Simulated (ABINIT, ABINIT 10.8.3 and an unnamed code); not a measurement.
**CaHClO (P6_3mc): one GW calculation in two programs**

At matched settings, how closely do two programs agree for CaHClO (P6_3mc)?

Method: LDA and many-body steps on it, plane waves, in ABINIT 10.8.3 and the unnamed code.

### Step 1. Starting point

It takes space group P6_3mc (No. 186, hexagonal). Conventional cell: a = 3.870 Å, b = 3.870 Å, c = 9.810 Å, α = 90.00°, β = 90.00°, γ = 120.00°. Nearest to Ca lie 3 O at 2.33 Å and 3 H at 2.77 Å and 4 Cl at 2.87 to 3.11 Å. H has 1 O at 0.97 Å nearest. Cl has 3 H at 2.67 Å and 4 Ca at 2.87 to 3.11 Å nearest. O has 1 H at 0.97 Å and 3 Ca at 2.33 Å nearest. Farther neighbours and most contacts between anions are not listed.

The cell and positions are those that the Materials Project relaxed with its own functionals (PBE, PBE+U or r2SCAN), kept fixed.

### Step 2. Empty states on the mesh, 3×3×2 mesh, 443 bands

This step: ABINIT 10.8.3; DFT, LDA, plane waves, norm-conserving pseudopotentials.

The sums over transitions need many empty states on a uniform mesh; this step solves for them.

The input, run.abi:

```
acell 3*1.0 Angstrom
rprim 
  3.869837503795 0.000000000001 0.000000000000
  -1.934918751899 3.351377586804 0.000000000000
  0.000000000000 0.000000000000 9.809829070000
ntypat 4
znucl 20 1 17 8
natom 8
typat 1 1 2 2 3 3 4 4
xred 
  0.333333333333 0.666666666667 0.000072350000
  0.666666666667 0.333333333333 0.500072350000
  0.000000000000 0.000000000000 0.166937970000
  0.000000000000 0.000000000000 0.666937970000
  0.333333333333 0.666666666667 0.316666000000
  0.666666666667 0.333333333333 0.816666000000
  0.000000000000 0.000000000000 0.068122680000
  0.000000000000 0.000000000000 0.568122680000
pp_dirpath "pseudos"
pseudos "Ca.upf, H.upf, Cl.upf, O.upf"
ecut 36
ngkpt 3 3 2
nshiftk 1
shiftk 0 0 0
kptopt 1
chksymbreak 0
iscf -2
irdden 1
istwfk *1
nband 443
nbdbuf 40
tolwfr 1e-09
nstep 60
prtvol 0
indata_prefix "in"
outdata_prefix "out"
tmpdata_prefix "tmp"
```

The run is started by

```bash
> OMP_NUM_THREADS=1 mpirun -n 4 abinit run.abi > log
```

Numbers of over 12 decimals in the logs are rounded to 6 here.

The program printed:

```text
.Version 10.8.3 of ABINIT. v10.8.2 released Aug 2026.

 Symmetries : space group P6_3 m c (#186); Bravais hP (primitive hexag.)
[... echo of the input left out ...]
== DATASET  1 ==================================================================
-   mpi_nproc: 4, omp_nthreads: 1 (-1 if OMP is not activated)

--- !DatasetInfo
iteration_state: {dtset: 1, }
dimensions: {natom: 8, nkpt: 6, mband: 443, nsppol: 1, nspinor: 1, nspden: 1, mpw: 8886, }
cutoff_energies: {ecut:  36.0, pawecutdg:  -1.0, }
[...]
4.26951    4.28605    4.29043    4.29186    4.30099    4.30099    4.32241    4.32242
   4.32839    4.35203    4.36250    4.36253    4.36933    4.36961    4.38509    4.38614
   4.39328    4.40925    4.43761
 prteigrs : prtvol=0 or 1, do not print more k-points.

== END DATASET(S) ==============================================================
================================================================================

 -outvars: echo values of variables after computation  --------
            nband         443
             nkpt           6
          spgroup         186
 [... the other variables as echoed above ...]

 Calculation completed.
```

Wall time 11 min (4 MPI ranks of Arm Neoverse V1, shared host); peak memory 0.79 GiB; 44 min of CPU time.

This step gave:

| Item | Value |
| --- | --- |
| gap | 5.066 eV |
| k of the valence top | 0, 0, 0 |
| k of the conduction bottom | 0, 0, 0 |
| least direct gap | 5.066 eV |
| k points computed | 6 |
| lowest point of the top converged band, above the valence top | 112.2755 eV |

On this mesh the gap is 5.066 eV.

The density comes from a self-consistent run that is not shown.

### Step 3. Screening, 3×3×2 mesh, 178 bands, screening to 141.5 eV

The RPA dielectric matrix is built and inverted for each q.

This step: RPA screening on LDA, plane waves, norm-conserving pseudopotentials.

run.abi, as its differences from that of step 2:

```diff
@@ -26,10 +26,11 @@
 chksymbreak 0
-iscf -2
-irdden 1
 istwfk *1
-nband 443
-nbdbuf 40
-tolwfr 1e-09
-nstep 60
-prtvol 0
+occopt 1
+irdwfk 1
+optdriver 3
+nband 178
+ecuteps 5.2
+inclvkb 2
+awtr 1
+symchi 1
 indata_prefix "in"
```

The program printed:

```text
.Version 10.8.3 of ABINIT. v10.8.2 released Aug 2026.

 Symmetries : space group P6_3 m c (#186); Bravais hP (primitive hexag.)
[... echo of the input left out ...]
== DATASET  1 ==================================================================
-   mpi_nproc: 4, omp_nthreads: 1 (-1 if OMP is not activated)

--- !DatasetInfo
iteration_state: {dtset: 1, }
dimensions: {natom: 8, nkpt: 6, mband: 178, nsppol: 1, nspinor: 1, nspden: 1, mpw: 8886, }
cutoff_energies: {ecut:  36.0, pawecutdg:  -1.0, }
electrons: {nelect:   4.80000000E+01, charge:   0.00000000E+00, occopt:   1.00000000E+00, tsmear:   1.00000000E-02, }

 SCREENING: Calculation of the susceptibility and dielectric matrices

 Based on a program developped by R.W. Godby, V. Olevano, G. Onida, and L. Reining.
 Incorporated in ABINIT by V. Olevano, G.-M. Rignanese, and M. Torrent.
.Using double precision arithmetic ; gwpc =  8

[... cell and pseudopotentials left out ...]
--------------------------------------------------------------------------------

 ==== K-mesh for the wavefunctions ====
 Number of points in the irreducible wedge :     6
[... list of points left out ...]
 Together with 12 symmetry operations and time-reversal symmetry
 yields    18 points in the full Brillouin Zone.

 ==== Q-mesh for the screening function ====
 Number of points in the irreducible wedge :     6
[... list of points left out ...]
 Together with 12 symmetry operations and time-reversal symmetry
 yields    18 points in the full Brillouin Zone.

 setmesh: FFT mesh size selected  =    24x   24x   72
          total number of points  =        41472

 vcoul_init : cutoff-mode = AUXILIARY_FUNCTION
 q-points for optical limit:   1
     1)      0.000010    0.000020    0.000030

- screening: taking advantage of time-reversal symmetry
- Maximum band index for partially occupied states nbvw = 24
- Remaining bands to be divided among processors   nbcw = 154
- Number of bands treated by each node ~38

 Number of electrons calculated from density =   48.0000; Expected =   48.0000
 average of density, n =  0.055907
 r_s =    1.6224
 omega_plasma =   22.8081 [eV]

 calculating chi0 at frequencies [eV] :
  1    0.000000E+00    0.000000E+00
  2    0.000000E+00    2.280810E+01

--------------------------------------------------------------------------------
  q-point number  1        q = ( 0.000000, 0.000000, 0.000000) [r.l.u.]
--------------------------------------------------------------------------------
[... chi0 elements left out ...]
 For q-point:  0.000010 0.000020 0.000030
  dielectric constant =   2.9534
  dielectric constant without local fields =   3.3699

  Average fulfillment of the sum rule on Im[epsilon] for q-point    1 :     67.14  [%]
[... wings left out ...]
  q-point number  2        q = ( 0.333333, 0.000000, 0.000000) [r.l.u.]
--------------------------------------------------------------------------------
[... chi0 elements left out ...]
  Average fulfillment of the sum rule on Im[epsilon] for q-point    2 :     67.25  [%]

 [... 4 further q-points ...]
```

Wall time 2 min (4 MPI ranks); peak memory 1.8 GiB; 8 min of CPU time.

Numbers from this step:

* ε∞ with local fields, on this mesh, along the program's q direction: 2.953
* the same without local fields: 3.370
* plasma frequency: 22.81 eV
* plane waves in the screening matrix: 499

Local fields lower ε∞ by 12 %. On a Γ-centred mesh this coarse the value itself is usually too large, while a short band sum pulls it down.

### Step 4. ABINIT, norm-conserving, Godby-Needs plasmon pole

The self-energy is evaluated for the states that the input lists, and the levels follow from it, in one-shot runs by the linearised quasiparticle equation.

This step: G0W0 on LDA, plane waves, norm-conserving pseudopotentials.

run.abi, as its differences from that of step 3:

```diff
@@ -29,8 +29,15 @@
 irdwfk 1
-optdriver 3
+optdriver 4
 nband 178
+gwcalctyp 0
+ecutsigx 36
+symsigma 1
+nkptgw 1
+kptgw 
+  0.0000000000 0.0000000000 0.0000000000
+bdgw 
+  23 26
 ecuteps 5.2
-inclvkb 2
-awtr 1
-symchi 1
+irdscr 1
+ppmodel 1
 indata_prefix "in"
```

The program printed:

```text
.Version 10.8.3 of ABINIT. v10.8.2 released Aug 2026.

 Symmetries : space group P6_3 m c (#186); Bravais hP (primitive hexag.)
[... echo of the input left out ...]
== DATASET  1 ==================================================================
-   mpi_nproc: 4, omp_nthreads: 1 (-1 if OMP is not activated)

--- !DatasetInfo
iteration_state: {dtset: 1, }
dimensions: {natom: 8, nkpt: 6, mband: 178, nsppol: 1, nspinor: 1, nspden: 1, mpw: 8886, }
cutoff_energies: {ecut:  36.0, pawecutdg:  -1.0, }
electrons: {nelect:   4.80000000E+01, charge:   0.00000000E+00, occopt:   1.00000000E+00, tsmear:   1.00000000E-02, }

 SIGMA: Calculation of the GW corrections

 Based on a program developped by R.W. Godby, V. Olevano, G. Onida, and L. Reining.
 Incorporated in ABINIT by V. Olevano, G.-M. Rignanese, and M. Torrent.
.Using double precision arithmetic ; gwpc =  8

[... cell and pseudopotentials left out ...]
--------------------------------------------------------------------------------

 ==== K-mesh for the wavefunctions ====
 Number of points in the irreducible wedge :     6
[... list of points left out ...]
 Together with 12 symmetry operations and time-reversal symmetry
 yields    18 points in the full Brillouin Zone.

 ==== Q-mesh for screening function ====
 Number of points in the irreducible wedge :     6
[... list of points left out ...]
 Together with 12 symmetry operations and time-reversal symmetry
 yields    18 points in the full Brillouin Zone.

 vcoul_init : cutoff-mode = AUXILIARY_FUNCTION
 q-points for optical limit:   1
     1)      0.000010    0.000020    0.000030
 setmesh: FFT mesh size selected  =    36x   36x  108
          total number of points  =       139968

 Number of electrons calculated from density =   48.0000; Expected =   48.0000
 average of density, n =  0.055907
 r_s =    1.6224
 omega_plasma =   22.8081 [eV]

 === KS Band Gaps ===
  >>>> For spin  1
   Minimum direct gap =   5.0657 [eV], located at k-point      :   0.0000  0.0000  0.0000
   Fundamental gap    =   5.0657 [eV], Top of valence bands at :   0.0000  0.0000  0.0000
                                       Bottom of conduction at :   0.0000  0.0000  0.0000
 SIGMA fundamental parameters:
 PLASMON POLE MODEL  1
 number of plane-waves for SigmaX                 8847
 number of plane-waves for SigmaC and W            499
 number of plane-waves for wavefunctions          8847
 number of bands                                   178
 number of independent spin polarizations            1
 number of spinorial components                      1
 number of k-points in IBZ                           6
 number of q-points in IBZ                           6
 number of symmetry operations                      12
 number of k-points in BZ                           18
 number of q-points in BZ                           18
 number of frequencies for dSigma/dE                 9
 frequency step for dSigma/dE [eV]                0.25
 number of omega for Sigma on real axis              0
 max omega for Sigma on real axis  [eV]           0.00
 zcut for avoiding poles [eV]                     0.10

 EPSILON^-1 parameters (SCR file):
 dimension of the eps^-1 matrix on file            499
 dimension of the eps^-1 matrix used               499
 number of plane-waves for wavefunctions          8847
 number of bands                                   178
 number of q-points in IBZ                           6
 number of frequencies                               2
 number of real frequencies                          1
 number of imag frequencies                          1

 matrix elements of self-energy operator (all in [eV])

 Perturbative Calculation

--- !SelfEnergy_ee
iteration_state: {dtset: 1, }
kpoint     : [   0.000,    0.000,    0.000, ]
spin       : 1
KS_gap     :    5.066
QP_gap     :    7.658
Delta_QP_KS:    2.592
data: !SigmaeeData |
     Band     E0 <VxcDFT>   SigX SigC(E0)      Z dSigC/dE  Sig(E)    E-E0       E
       23   0.926 -15.754 -20.089   2.807   0.809  -0.237 -16.990  -1.236  -0.310
       24   0.926 -15.754 -20.089   2.807   0.809  -0.237 -16.990  -1.236  -0.310
       25   5.992  -9.638  -4.893  -3.168   0.859  -0.164  -8.282   1.356   7.348
       26   6.916 -10.917  -5.289  -3.319   0.854  -0.172  -8.946   1.971   8.888

== END DATASET(S) ==============================================================
================================================================================

 -outvars: echo values of variables after computation  --------
           etotal      0.0000000000E+00
            nband         178
             nkpt           6
          spgroup         186
 [... the other variables as echoed above ...]

 Calculation completed.
```

Wall time 18 s (4 MPI ranks); peak memory 1.4 GiB.

Numbers from this step:

* G0W0 gap on the points computed: 7.658 eV
* starting gap on the mesh: 5.066 eV
* k of the valence top: 0, 0, 0
* k of the conduction bottom: 0, 0, 0
* Z at the valence top: 0.809
* Z at the conduction bottom: 0.859
* least direct G0W0 gap on the computed points: 7.658 eV

The gap on the mesh goes from 5.07 eV to 7.66 eV, a correction of +2.59 eV.

### Step 5. Screening, 3×3×2 mesh, 178 bands, screening to 141.5 eV

This step: RPA screening on LDA, plane waves, norm-conserving pseudopotentials.

run.abi, as its differences from that of step 4:

```diff
@@ -29,15 +29,14 @@
 irdwfk 1
-optdriver 4
+optdriver 3
 nband 178
-gwcalctyp 0
-ecutsigx 36
-symsigma 1
-nkptgw 1
-kptgw 
-  0.0000000000 0.0000000000 0.0000000000
-bdgw 
-  23 26
 ecuteps 5.2
-irdscr 1
-ppmodel 1
+inclvkb 2
+awtr 1
+symchi 1
+gwcalctyp 2
+nfreqre 16
+freqremax 40 eV
+nfreqim 8
+spmeth 1
+nomegasf 120
 indata_prefix "in"
```

The program printed:

```text
.Version 10.8.3 of ABINIT. v10.8.2 released Aug 2026.

 Symmetries : space group P6_3 m c (#186); Bravais hP (primitive hexag.)
[... echo of the input left out ...]
== DATASET  1 ==================================================================
-   mpi_nproc: 4, omp_nthreads: 1 (-1 if OMP is not activated)

--- !DatasetInfo
iteration_state: {dtset: 1, }
dimensions: {natom: 8, nkpt: 6, mband: 178, nsppol: 1, nspinor: 1, nspden: 1, mpw: 8886, }
cutoff_energies: {ecut:  36.0, pawecutdg:  -1.0, }
electrons: {nelect:   4.80000000E+01, charge:   0.00000000E+00, occopt:   1.00000000E+00, tsmear:   1.00000000E-02, }

 SCREENING: Calculation of the susceptibility and dielectric matrices

 Based on a program developped by R.W. Godby, V. Olevano, G. Onida, and L. Reining.
 Incorporated in ABINIT by V. Olevano, G.-M. Rignanese, and M. Torrent.
.Using double precision arithmetic ; gwpc =  8

[... cell and pseudopotentials left out ...]
--------------------------------------------------------------------------------

 ==== K-mesh for the wavefunctions ====
 Number of points in the irreducible wedge :     6
[... list of points left out ...]
 Together with 12 symmetry operations and time-reversal symmetry
 yields    18 points in the full Brillouin Zone.

 ==== Q-mesh for the screening function ====
 Number of points in the irreducible wedge :     6
[... list of points left out ...]
 Together with 12 symmetry operations and time-reversal symmetry
 yields    18 points in the full Brillouin Zone.

 setmesh: FFT mesh size selected  =    24x   24x   72
          total number of points  =        41472

 vcoul_init : cutoff-mode = AUXILIARY_FUNCTION
 q-points for optical limit:   1
     1)      0.000010    0.000020    0.000030

- screening: taking advantage of time-reversal symmetry
- Maximum band index for partially occupied states nbvw = 24
- Remaining bands to be divided among processors   nbcw = 154
- Number of bands treated by each node ~38

 Number of electrons calculated from density =   48.0000; Expected =   48.0000
 average of density, n =  0.055907
 r_s =    1.6224
 omega_plasma =   22.8081 [eV]

 calculating chi0 at frequencies [eV] :
  1    0.000000E+00    0.000000E+00
  2    2.666667E+00    0.000000E+00
  3    5.333333E+00    0.000000E+00
[...]
23    0.000000E+00    5.808827E+01
 24    0.000000E+00    8.178891E+01

--------------------------------------------------------------------------------
  q-point number  1        q = ( 0.000000, 0.000000, 0.000000) [r.l.u.]
--------------------------------------------------------------------------------
[... chi0 elements left out ...]
  [... further frequencies ...]

 No. of calculated frequencies >  15, stop printing
 For q-point:  0.000010 0.000020 0.000030
  dielectric constant =   2.9653
  dielectric constant without local fields =   3.3831

  Average fulfillment of the sum rule on Im[epsilon] for q-point    1 :     67.14  [%]
[... wings left out ...]
  q-point number  2        q = ( 0.333333, 0.000000, 0.000000) [r.l.u.]
--------------------------------------------------------------------------------
[... chi0 elements left out ...]
  [... further frequencies ...]

 No. of calculated frequencies >  15, stop printing
  Average fulfillment of the sum rule on Im[epsilon] for q-point    2 :     67.25  [%]

 [... 4 further q-points ...]
```

It took 3.2 min on 4 MPI ranks; peak memory 3.1 GiB; 13 min of CPU time.

Numbers from this step:

| Property | Result |
| --- | --- |
| ε∞ with local fields, on this mesh, along the program's q direction | 2.965 |
| the same without local fields | 3.383 |
| plasma frequency | 22.81 eV |
| plane waves in the screening matrix | 499 |

[end of part 1 of 2]

[Paths, hosts, dates, memory and timing lines, banners, echoed tables and standing remarks are left out of the program output.]

[Logs are printed without paths, hosts, clocks, repeated set-up lines and the standing remarks that a program may print on its own settings, such as how far it seeks lower states.]

[Runs of the session that timed out or met a known fault of the program may be left out.]

[Hosts, paths, dates, database ids (printed as entryN), source tags and the programs' standing remarks are cut or masked in the printed files.]

[G0W0 gaps are taken among the corrected bands and points alone; a level outside them can change the order at an edge.]

[Where the unnamed code stands beside ABINIT at settings called matched, ABINIT's density can come from a denser mesh and the files from another edition; pairs whose starting gaps differed by over 0.03 eV were left out, so agreement reads better than it is.]
